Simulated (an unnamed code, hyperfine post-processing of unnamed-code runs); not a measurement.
# Hyperfine shifts in KCrO2 from spin-polarised DFT

Wanted: contact shifts and dipolar anisotropies of 39K and 17O in paramagnetic KCrO2 at 330 K.

Calculated with the unnamed code; DFT, PBEsol+U, plane-wave PAW, default files (PAW set soft_2), collinear spin, scalar-relativistic.

In doubt: where a d or f shell is part filled, a hybrid can land on a higher state (unnamed code), so the values of those runs are not to be relied on.

### 1. Set-up

It takes space group P6_3/mmc (No. 194, hexagonal). Conventional cell: a = 3.060 Å, b = 3.060 Å, c = 11.863 Å, α = 90.00°, β = 90.00°, γ = 120.00°. Nearest to Cr lie 6 O at 2.04 Å. K has 6 O at 2.63 Å nearest. Nearest to O lie 3 Cr at 2.04 Å and 3 K at 2.63 Å. Farther neighbours and most contacts between anions are not listed.

The cell is a computed entry of the Materials Project; it need not be the form that is stable at ambient conditions. The atoms were relaxed beforehand at this level of theory at fixed cell, with all moments parallel.

### 2. Saturated spin state

The hyperfine field is read from the state with all Cr moments parallel, which stands for the saturated paramagnet. A Hubbard U holds the open shell closer to the ion than the plain functional does, which changes how much spin reaches the ligands.

Contents of input.yaml:

```yaml
crystal:
  lattice:
    - [3.0601544397, 0.0, 0.0]
    - [-1.5300772198, 2.6501714843, 0.0]
    - [0.0, 0.0, 11.86256845]
  atoms:
    - { symbol: Cr, position: [0.0, 0.0, 0.0], spin: 3.0 }
    - { symbol: Cr, position: [0.0, 0.0, 0.5], spin: 3.0 }
    - { symbol: K, position: [0.6666666667, 0.3333333333, 0.75] }
    - { symbol: K, position: [0.3333333333, 0.6666666667, 0.25] }
    - { symbol: O, position: [0.3333333333, 0.6666666667, 0.5854178818] }
    - { symbol: O, position: [0.6666666667, 0.3333333333, 0.4145821182] }
    - { symbol: O, position: [0.6666666667, 0.3333333333, 0.0854178818] }
    - { symbol: O, position: [0.3333333333, 0.6666666667, 0.9145821182] }
magnetization:
  spin_polarized: true
kpoints:
  mp_grid: { grid: [8, 8, 2] }
scf:
  lower_state_search: "off"
  occupations: { method: fermi_dirac, width: 0.02 }
hamiltonian:
  xc: pbesol
  hubbard: [{ species: Cr, l: d, u_eff: 3.7 }]
output:
  efg:
    contact_densities: true
    quadrupole_moments_barn: { Cr: -0.15, K: 0.0603, O: -0.02558 }
  forces: false
  write_density: true
  write_potential: true
  elf: true
  volumetric_format: npy
```

Command:

```sh
$ dft run input.yaml --threads 4 --pin off --max-ram 8192MiB --backend cpu --events-out ev --progress --plain --runs-dir out
```

Numbers of over 12 decimals in the logs are rounded to 6 here.

Output:

```text
[a pick of lines, long numbers rounded; other set-up, energy and force rows are left out]
Functional definition: PBEsol
Crystal: 8 atoms, lattice volume = 96.205 Å³
Basis set: ecut = 420 eV, 1863 PW (Γ)
Symmetry: 24 space group operations
Magnetic group: BNS 194.263 (UNI 1493), of the structure as read, at distance tolerance 4.6e-5 Å
k-points: 20 of 128
Functional: x = pbesol(κ = 0.804, μ = 0.123457), c = pbesol(β = 0.046)
SCF iter   1: F=—  HF=-11975.110949 eV  |F-HF|=—  |Δ(HF+E_count)|=         —  Δρ=6.18e-2 (↑6.18e-2 ↓5.63e-2)  dr2=2.91e1  dr2_m=3.86e-1  M=5.126 μB ∫|m|=6.102 μB  β_m=0.30  ethr=3.10e-3  ⟨swp⟩=8.6  Hψ=7992  notcnv=0
preconditioner: auto → Kerker (q_TF=auto, 2.587 Å⁻¹)  [metal: Δε(μ)=0.009 eV  Ē_g=12.572 eV  σ=0.020 eV  W_gap=0.11  n_scr=26 (ndim 8)  ℏωp=26.8 eV  f_vac=0.000  D(μ)=12.65/eV (n_scr^D=204)]
SCF iter   2: F=—  HF=-11974.181926 eV  |F-HF|=—  |Δ(HF+E_count)|=   9.29e-1  Δρ=4.05e-2 (↑4.05e-2 ↓3.78e-2)  dr2=6.75e0  dr2_m=7.57e-1  M=6.000 μB ∫|m|=6.748 μB  β_m=0.30  ethr=3.10e-3  ⟨swp⟩=3.0  Hψ=3879  notcnv=0  defer=139
preconditioner: auto → Resta (q_TF=auto, 2.587 Å⁻¹)  ε∞=5.6  [insulator: Δε(μ)=0.680 eV  Ē_g=12.502 eV  σ=0.020 eV  W_gap=1.00  n_scr=26 (ndim 8)  ℏωp=26.8 eV  f_vac=0.000  D(μ)=0.00/eV (n_scr^D=0)  ε∞_Penn≈5.6]
SCF iter   3: F=—  HF=-11974.009646 eV  |F-HF|=—  |Δ(HF+E_count)|=   1.72e-1  Δρ=2.96e-2 (↑2.96e-2 ↓2.63e-2)  dr2=2.99e0  dr2_m=4.41e-1  M=6.000 μB ∫|m|=6.727 μB  β_m=0.65  ethr=3.10e-3  ⟨swp⟩=2.3  Hψ=2769  notcnv=0  defer=155
SCF iter   4: F=—  HF=-11974.018467 eV  |F-HF|=—  |Δ(HF+E_count)|=   8.82e-3  Δρ=9.16e-3 (↑7.51e-3 ↓9.16e-3)  dr2=3.02e-1  dr2_m=2.26e-3  M=6.000 μB ∫|m|=6.617 μB  β_m=0.59  ethr=3.10e-3  ⟨swp⟩=3.7  Hψ=3686  notcnv=0  defer=146
SCF iter   5: F=—  HF=-11973.954095 eV  |F-HF|=—  |Δ(HF+E_count)|=   6.44e-2  Δρ=4.02e-3 (↑4.02e-3 ↓2.48e-3)  dr2=5.82e-2  dr2_m=4.81e-3  M=6.000 μB ∫|m|=6.563 μB  β_m=0.67  ethr=4.31e-4  ⟨swp⟩=3.2  Hψ=3038  notcnv=0  defer=143
SCF iter   6: F=—  HF=-11973.945545 eV  |F-HF|=—  |Δ(HF+E_count)|=   8.55e-3  Δρ=3.06e-3 (↑1.78e-3 ↓3.06e-3)  dr2=2.45e-2  dr2_m=6.43e-4  M=6.000 μB ∫|m|=6.554 μB  β_m=0.77  ethr=8.32e-5  ⟨swp⟩=2.9  Hψ=2778  notcnv=0  defer=145
SCF iter   7: F=—  HF=-11973.941354 eV  |F-HF|=—  |Δ(HF+E_count)|=   4.19e-3  Δρ=8.24e-4 (↑8.24e-4 ↓5.96e-4)  dr2=1.40e-3  dr2_m=2.31e-5  M=6.000 μB ∫|m|=6.513 μB  β_m=0.78  ethr=3.50e-5  ⟨swp⟩=3.8  Hψ=3360  notcnv=0  defer=139
SCF iter   8: F=—  HF=-11973.941228 eV  |F-HF|=—  |Δ(HF+E_count)|=   1.26e-4  Δρ=2.31e-4 (↑2.31e-4 ↓1.83e-4)  dr2=1.23e-4  dr2_m=2.65e-6  M=6.000 μB ∫|m|=6.515 μB  β_m=0.89  ethr=1.99e-6  ⟨swp⟩=2.1  Hψ=2690  notcnv=0  defer=140
SCF iter   9: F=—  HF=-11973.941264 eV  |F-HF|=—  |Δ(HF+E_count)|=   3.58e-5  Δρ=6.09e-5 (↑6.09e-5 ↓2.82e-5)  dr2=7.28e-6  dr2_m=6.76e-7  M=6.000 μB ∫|m|=6.514 μB  β_m=0.94  ethr=1.76e-7  ⟨swp⟩=2.0  Hψ=2514  notcnv=0  defer=140
SCF iter  10: F=—  HF=-11973.941248 eV  |F-HF|=—  |Δ(HF+E_count)|=   1.59e-5  Δρ=1.29e-5 (↑1.29e-5 ↓9.02e-6)  dr2=4.12e-7  dr2_m=9.57e-9  M=6.000 μB ∫|m|=6.514 μB  β_m=0.97  ethr=1.04e-8  ⟨swp⟩=2.4  Hψ=2976  notcnv=0  defer=140
iter 11 met the thresholds in force, and the SCF goes on: an eigenvalue changes by 0.09 meV, over its tolerance of 0.06 meV (output.eigenvalues, Limitations)
SCF iter  11: F=-11973.941248 eV  HF=-11973.941248 eV  |F-HF|=8.51e-9  |Δ(HF+E_count)|=   9.19e-8  Δρ=2.38e-6 (↑2.38e-6 ↓1.70e-6)  dr2=1.71e-8  dr2_m=2.87e-10  M=6.000 μB ∫|m|=6.514 μB  β_m=0.96  ethr=1.43e-10  ⟨swp⟩=10.2  Hψ=6446  notcnv=0
iter 12 met the thresholds in force, and the SCF goes on: an eigenvalue changes by 0.11 meV, over its tolerance of 0.06 meV (output.eigenvalues, Limitations)
SCF iter  12: F=-11973.941248 eV  HF=-11973.941248 eV  |F-HF|=1.53e-9  |Δ(HF+E_count)|=  7.11e-10  Δρ=7.30e-7 (↑7.30e-7 ↓6.65e-7)  dr2=2.30e-9  dr2_m=3.21e-11  M=6.000 μB ∫|m|=6.514 μB  β_m=1.00  ethr=2.44e-11  ⟨swp⟩=1.0  Hψ=4639  notcnv=0
SCF iter  13: F=-11973.941248 eV  HF=-11973.941248 eV  |F-HF|=2.36e-8  |Δ(HF+E_count)|=   4.90e-9  Δρ=3.07e-6 (↑3.07e-6 ↓1.54e-6)  dr2=2.47e-8  dr2_m=5.68e-10  M=6.000 μB ∫|m|=6.514 μB  ethr=3.29e-12  ⟨swp⟩=1.0  Hψ=5098  notcnv=0
SCF 1 converged in 13 iterations: F = -11973.941248 eV  dr2 = 2.47e-8
SCF converged after 13 iterations
an eigenvalue changed by more than its tolerance at an iteration that met the thresholds in force, so the SCF went on 2 times, its first undamped step at iteration 12: the last check found none over its tolerance
Magnetization: 6.0000 μB (38.0000 up, 32.0000 down)
Absolute magnetization: 6.5161 μB (∫|ρ↑−ρ↓|, with the PAW one-centre terms)
Per-site moments (μB) at R_I (Å): [(2.536538, 0.840148), (2.536538, 0.840148), (0.000392446, 1.086156), (0.000392446, 1.086156), (-0.048249, 0.840148), (-0.048249, 0.840148), (-0.048249, 0.840148), (-0.048249, 0.840148)]
Free energy (F): -11973.941248 eV
Fermi energy:    11.337446 eV
--- PAW observables at the nuclei: V_zz in 10²¹ V/m², potentials from the cell's mean, atoms counted from 1 ---
  atom   1  Cr V_zz =    +1.439852   η = 0.0000   by run symmetry: allowed   C_q = -5.2223 MHz
            electrostatic potential = -2858.443483 V   contact ρ = 76139.099630 e/Å³   contact ρ_s (e/Å³): all electrons -1.535872, valence +4.244827
  atom   2  Cr V_zz =    +1.439852   η = 0.0000   by run symmetry: allowed   C_q = -5.2223 MHz
            electrostatic potential = -2858.443483 V   contact ρ = 76139.099630 e/Å³   contact ρ_s (e/Å³): all electrons -1.535872, valence +4.244827
  atom   3  K  V_zz =    -7.159131   η = 0.0000   by run symmetry: allowed   C_q = -10.4384 MHz
            electrostatic potential = -2069.347743 V   contact ρ = 34666.638319 e/Å³   contact ρ_s (e/Å³): all electrons +0.042395, valence +0.040181
  atom   4  K  V_zz =    -7.159131   η = 0.0000   by run symmetry: allowed   C_q = -10.4384 MHz
            electrostatic potential = -2069.347743 V   contact ρ = 34666.638319 e/Å³   contact ρ_s (e/Å³): all electrons +0.042395, valence +0.040181
  atom   5  O  V_zz =    -2.126915   η = 0.0000   by run symmetry: allowed   C_q = +1.3155 MHz
            electrostatic potential = -625.039756 V   contact ρ = 2143.047434 e/Å³   contact ρ_s (e/Å³): all electrons -0.232805, valence -0.321380
  atom   6  O  V_zz =    -2.126915   η = 0.0000   by run symmetry: allowed   C_q = +1.3155 MHz
            electrostatic potential = -625.039756 V   contact ρ = 2143.047434 e/Å³   contact ρ_s (e/Å³): all electrons -0.232805, valence -0.321380
  atom   7  O  V_zz =    -2.126915   η = 0.0000   by run symmetry: allowed   C_q = +1.3155 MHz
            electrostatic potential = -625.039756 V   contact ρ = 2143.047434 e/Å³   contact ρ_s (e/Å³): all electrons -0.232805, valence -0.321380
  atom   8  O  V_zz =    -2.126915   η = 0.0000   by run symmetry: allowed   C_q = +1.3155 MHz
            electrostatic potential = -625.039756 V   contact ρ = 2143.047434 e/Å³   contact ρ_s (e/Å³): all electrons -0.232805, valence -0.321380
--- Band table (eV; the first three rows and the last of 40) ---
  k-point 0 ↑: bands = ["-62.1091", "-62.1083", "-33.5427", "-33.5427", "-33.4885", "-33.4885", "-33.4885", "-33.4885", "-19.7677", "-19.7596", "-8.2561", "-8.0328", "-6.9814", "-6.6117", "-2.9210", "-2.6691", "-2.3080", "-2.3080", "-2.3069", "-2.3069", "4.2189", "4.7009", "5.6995", "5.6995", "5.7111", "5.7111", "7.9340", "8.0512", "8.0512", "8.0606", "8.0606", "8.7957", "8.8352", "8.8352", "8.8374", "8.8374", "9.6060", "9.7805", "13.7070", "13.7070", "13.7097", "13.7097", "13.7219", "14.2784", "16.0661", "16.7143"]
  k-point 1 ↑: bands = ["-62.1087", "-62.1087", "-33.5427", "-33.5427", "-33.4885", "-33.4885", "-33.4885", "-33.4885", "-19.7638", "-19.7638", "-8.1577", "-8.1577", "-6.7860", "-6.7860", "-2.7932", "-2.7932", "-2.3075", "-2.3075", "-2.3075", "-2.3075", "4.4435", "4.4435", "5.7052", "5.7052", "5.7052", "5.7052", "8.0556", "8.0556", "8.0556", "8.0556", "8.3480", "8.3480", "8.8362", "8.8362", "8.8362", "8.8362", "9.7200", "9.7200", "13.7079", "13.7079", "13.7079", "13.7079", "14.0266", "14.0266", "16.1348", "16.1348"]
  k-point 2 ↑: bands = ["-62.1053", "-62.1047", "-33.5394", "-33.5394", "-33.5084", "-33.5083", "-33.4929", "-33.4929", "-19.7083", "-19.7013", "-8.0960", "-7.8987", "-6.9422", "-6.6415", "-2.8795", "-2.6987", "-2.6274", "-2.6058", "-2.3754", "-2.3746", "4.4776", "4.8234", "5.3613", "5.5045", "5.8678", "5.8856", "7.4410", "7.4756", "7.6185", "7.6350", "8.3669", "8.6489", "8.6546", "8.9359", "9.1269", "9.1270", "9.7566", "9.9512", "13.1618", "13.3929", "13.6363", "13.6659", "14.3636", "14.7700", "16.5679", "17.0533"]
  k-point 19 ↓: bands = ["-59.0105", "-59.0105", "-30.6309", "-30.6309", "-30.5879", "-30.5879", "-30.3997", "-30.3997", "-19.2902", "-19.2902", "-6.9250", "-6.9250", "-6.7930", "-6.7930", "-3.8486", "-3.8486", "-3.3556", "-3.3556", "-2.7662", "-2.7662", "5.7097", "5.7097", "6.0848", "6.0848", "6.5161", "6.5161", "7.3287", "7.3287", "7.6229", "7.6229", "7.8284", "7.8284", "14.1585", "14.1585", "14.7192", "14.7192", "14.7430", "14.7430", "15.2252", "15.2252", "15.3960", "15.3960", "16.3878", "16.3878", "17.6012", "17.6012"]
Occupation matrices written to <dir>
```

Run time: 5.3 s. Hardware: 4 threads of Arm Neoverse V2, shared host; peak memory 0.59 GiB; 19 s of CPU time.

The cell holds 6.00 μB on 2 Cr, so S = 1.50. The contact field is B = (2μ₀/3) μB ρ_s, 7.769 T for 1 e/Å³, and A_iso = γB/(2πS) sums over all ions. The valence part leaves out the polarisation of the shells that the files keep in the core (H has none; for Li and Na most or all inner electrons count as valence):

```tsv
site	atom	atoms in cell	links to Cr	field (T)	valence part (T)	A_iso (MHz)
K	3	2	12 Cr through links of 94° (12) and 162° (6)	0.329	0.312	0.437
O	5	4	bonded to 3 Cr at 2.04 Å	-1.81	-2.50	6.96
```

Spin density in the ac plane at fractional y = 0.333, with atoms of K and O within 0.2 Å of it.

Values in e/Å³, 24 rows by 16 columns, each cell a mean:
```
 0.08  0.09  0.07  0.07  0.09  0.08  0.07  0.04  0.02  0.01  0.01  0.01  0.01  0.02  0.04  0.06
 0.02  0.02  0.02  0.02  0.02  0.02  0.02  0.02  0.01  0.01  0.01  0.01  0.01  0.01  0.01  0.02
 0.00  0.00  0.00  0.00  0.00  0.00  0.00  0.00  0.00  0.00  0.00  0.00  0.00  0.00  0.00  0.00
 0.00  0.00  0.00  0.00  0.00  0.00  0.00  0.00  0.00  0.00  0.00  0.00  0.00  0.00  0.00  0.00
 0.00  0.00  0.00  0.00  0.00  0.00  0.00  0.00  0.00  0.00  0.00  0.00  0.00  0.00  0.00  0.00
 0.00  0.00  0.00  0.00  0.00  0.00  0.00  0.00  0.00  0.00  0.00  0.00  0.00  0.00  0.00  0.00
 0.00  0.00  0.00  0.00  0.00  0.00  0.00  0.00  0.00  0.00  0.00  0.00  0.00  0.00  0.00  0.00
 0.00  0.00  0.00  0.00  0.00  0.00  0.00  0.00  0.00  0.00  0.00  0.00  0.00  0.00  0.00  0.00
 0.00  0.00  0.00  0.00  0.00  0.00  0.00  0.00  0.00  0.00  0.00  0.00  0.00  0.00  0.00  0.00
 0.01  0.01  0.01  0.01  0.01  0.01  0.00  0.00  0.00  0.00  0.00  0.00  0.00  0.00  0.00  0.00
 0.04  0.04  0.03  0.03  0.04  0.04  0.04  0.03  0.02  0.01  0.01  0.01  0.01  0.02  0.02  0.04
 0.11  0.14  0.15  0.15  0.14  0.11  0.08  0.05  0.02  0.01  0.00  0.00  0.01  0.02  0.04  0.07
 0.08  0.15  0.22  0.22  0.16  0.09  0.05  0.02  0.00 -0.02 -0.03 -0.03 -0.02  0.00  0.02  0.04
 0.02  0.05  0.07  0.07  0.05  0.03  0.01 -0.01 -0.04 -0.08 -0.10 -0.11 -0.09 -0.05 -0.01  0.01
 0.00  0.01  0.01  0.01  0.01  0.00  0.00 -0.01 -0.02 -0.01  0.03  0.04  0.00 -0.02 -0.01 -0.01
 0.00  0.00  0.00  0.00  0.00  0.00  0.00  0.00  0.00  0.01  0.01  0.02  0.01  0.00  0.00  0.00
 0.00  0.00  0.00  0.00  0.00  0.00  0.00  0.00  0.00  0.00  0.00  0.00  0.00  0.00  0.00  0.00
 0.00  0.00  0.00  0.00  0.00  0.00  0.00  0.00  0.00  0.00  0.00  0.00  0.00  0.00  0.00  0.00
 0.00  0.00  0.00  0.00  0.00  0.00  0.00  0.00  0.00  0.00  0.00  0.00  0.00  0.00  0.00  0.00
 0.00  0.00  0.00  0.00  0.00  0.00  0.00  0.00  0.00  0.00  0.01  0.01  0.00  0.00  0.00  0.00
 0.00  0.00  0.00  0.00  0.00  0.00  0.00  0.00  0.00  0.01  0.03  0.03  0.01  0.00  0.00  0.00
 0.01  0.02  0.02  0.02  0.02  0.01  0.00 -0.01 -0.03 -0.05 -0.03 -0.02 -0.05 -0.04 -0.02  0.00
 0.04  0.08  0.12  0.12  0.09  0.05  0.02  0.00 -0.02 -0.05 -0.08 -0.08 -0.06 -0.03  0.00  0.02
 0.11  0.18  0.24  0.25  0.19  0.12  0.07  0.03  0.01  0.00 -0.01 -0.01  0.00  0.01  0.03  0.06
```
Columns run along a (3.1 Å), rows up along c (11.9 Å). Atoms in or near the plane, at fractional coordinates: K at (0.67, 0.75), O at (0.67, 0.41), O at (0.67, 0.09).

### 3. One ion reversed at a time

Above the ordering point the moments are not free: their couplings set the Weiss constant, which scales every shift. Reversing one ion measures these couplings, and shows at once how much of each shift that ion sends.

Changes to input.yaml since step 2:

```diff
@@ -6,4 +6,4 @@
   atoms:
-    - { symbol: Cr, position: [0.0, 0.0, 0.0], spin: 3.0 }
-    - { symbol: Cr, position: [0.0, 0.0, 0.5], spin: 3.0 }
+    - { symbol: Cr, position: [0.0, 0.0, 0.0], spin: -2.5 }
+    - { symbol: Cr, position: [0.0, 0.0, 0.5], spin: 2.5 }
     - { symbol: K, position: [0.6666666667, 0.3333333333, 0.75] }
@@ -29,5 +29 @@
   forces: false
-  write_density: true
-  write_potential: true
-  elf: true
-  volumetric_format: npy
```

Output:

```text
[a pick of lines, long numbers rounded; other set-up, energy and force rows are left out]
[...]
atom   1  Cr V_zz =    +1.442329   η = 0.0000   by run symmetry: allowed   C_q = -5.2313 MHz
[...]
atom   2  Cr V_zz =    +1.442329   η = 0.0000   by run symmetry: allowed   C_q = -5.2313 MHz
[...]
atom   3  K  V_zz =    -7.159445   η = 0.0000   by run symmetry: allowed   C_q = -10.4388 MHz
[...]
atom   4  K  V_zz =    -7.159445   η = 0.0000   by run symmetry: allowed   C_q = -10.4388 MHz
[...]
atom   5  O  V_zz =    -2.125650   η = 0.0000   by run symmetry: allowed   C_q = +1.3148 MHz
[...]
atom   6  O  V_zz =    -2.125650   η = 0.0000   by run symmetry: allowed   C_q = +1.3148 MHz
[...]
atom   7  O  V_zz =    -2.125652   η = 0.0000   by run symmetry: allowed   C_q = +1.3148 MHz
[...]
atom   8  O  V_zz =    -2.125652   η = 0.0000   by run symmetry: allowed   C_q = +1.3148 MHz
[...]
Occupation matrices written to <dir>
```

The job ended after 4.3 s (4 threads; peak memory 0.56 GiB).

The parallel state has -11973.9412 eV at zero smearing. Each flip reverses one ion with all its periodic images. It gives an energy and, by half the change of the contact field, the share of that set of ions in each shift at 330 K (ppm; atoms of one site can get unlike shares):

```tsv
atom reversed	energy (eV)	change (meV)	K	O
Cr1	-11973.9418	-0.5	559	-6140 / 5.0
```

In mean-field theory Θ = ΔE (S + 1) / (6 S k_B): Θ = -2 K. Couplings between an ion and its own images are missing, and in this cell images lie no farther than 1.2 times the shortest distance between magnetic ions, so couplings that may matter are lost and this Θ is not relied on. Θ = 0 is used for the shifts.

### 4. Cost against result

Spin transfer to the ligands hangs on how far the functional delocalises the open shell, so other levels show how much the fields depend on it.

Contact fields (T) with all moments parallel; times on 4 threads of Arm Neoverse V2, shared host. PBE0 ran on a 5×5×2 mesh, against 8×8×2 for the first row.

```tsv
level	moment (μB)	time	K	O
PBEsol +U Cr 3.7 eV	6.00	5.3 s	0.329	-1.81
PBEsol +U Cr 1 eV	6.00	5 s	0.453	-0.877
LDA +U Cr 2.5 eV	6.00	4.3 s	0.414	-1.81
PBE0 (in doubt)	6.00	20 s	0.0562	-0.885
```

### 5. Scaling to the paramagnet

The shift is δ = B · g μB (S + 1) / (3 k_B (T − Θ)) with g = 2; at 330 K and Θ = 0 K one tesla gives 3392 ppm. The anisotropy is a sum over point dipoles on the Cr ions, scaled alike; on atoms bound to Cr, spin in their own p shell adds an anisotropy that this leaves out.

```tsv
site	nucleus	δ_iso (ppm)	reduced anisotropy (ppm)	asymmetry
K	39K	1120	1550	0.00
O	17O	-6140	-1340	0.00
```

The reduced anisotropy is δ_zz − δ_iso, with zz the principal value farthest from δ_iso. The Weiss constant adds its own doubt: exchange couplings from semilocal functionals with a U can miss even their sign, and a Θ lower by 100 K would lower every shift by 23 %.

### 6. Outcome

```
spin of Cr                                   : 1.50
Weiss constant, mean field (rough, not used) : -2 K
39K contact shift at 330 K, Θ = 0 K          : 1120 ppm
17O contact shift at 330 K, Θ = 0 K          : -6140 ppm
```

**Reading.** At 330 K the Cr moments shift 39K on K by 1120 ppm and 17O on O by -6140 ppm, scaled with a pure Curie law. No measured Weiss constant is at hand, and the one from single flips is too rough to scale with, so the shifts are given for a pure Curie law; each 30 K of Θ would move them by about 9 %. Over the levels shown that keep the moment and carry no mark, the field at K runs from 0.329 T (PBEsol +U Cr 3.7 eV) to 0.453 T (PBEsol +U Cr 1 eV). 2 further runs of this session (trial settings, or flips that did not finish) are not shown. All this holds only well above the ordering temperature and the strongest exchange, neither of which is computed. The orbital (chemical) shift and the pseudocontact shift from g anisotropy are not included. For anions bound to the magnetic ion the point-dipole anisotropy lacks the spin in their own p orbitals, and their lines are broad and relax fast. On O total and valence fields differ by over a quarter of the total (by up to 0.38 times the total); that core part hangs on the functional and on the program's treatment of the cores, and where it exceeds the total neither size nor sign of the shift is settled. The dipole sum is for a spherical crystallite; bulk susceptibility, which broadens real lines, and quadrupolar couplings are left out.

[Logs are printed without paths, hosts, clocks, repeated set-up lines and the standing remarks that a program may print on its own settings, such as how far it seeks lower states.]

[Hosts, paths, dates, database ids (printed as entryN), source tags and the programs' standing remarks are cut or masked in the printed files.]
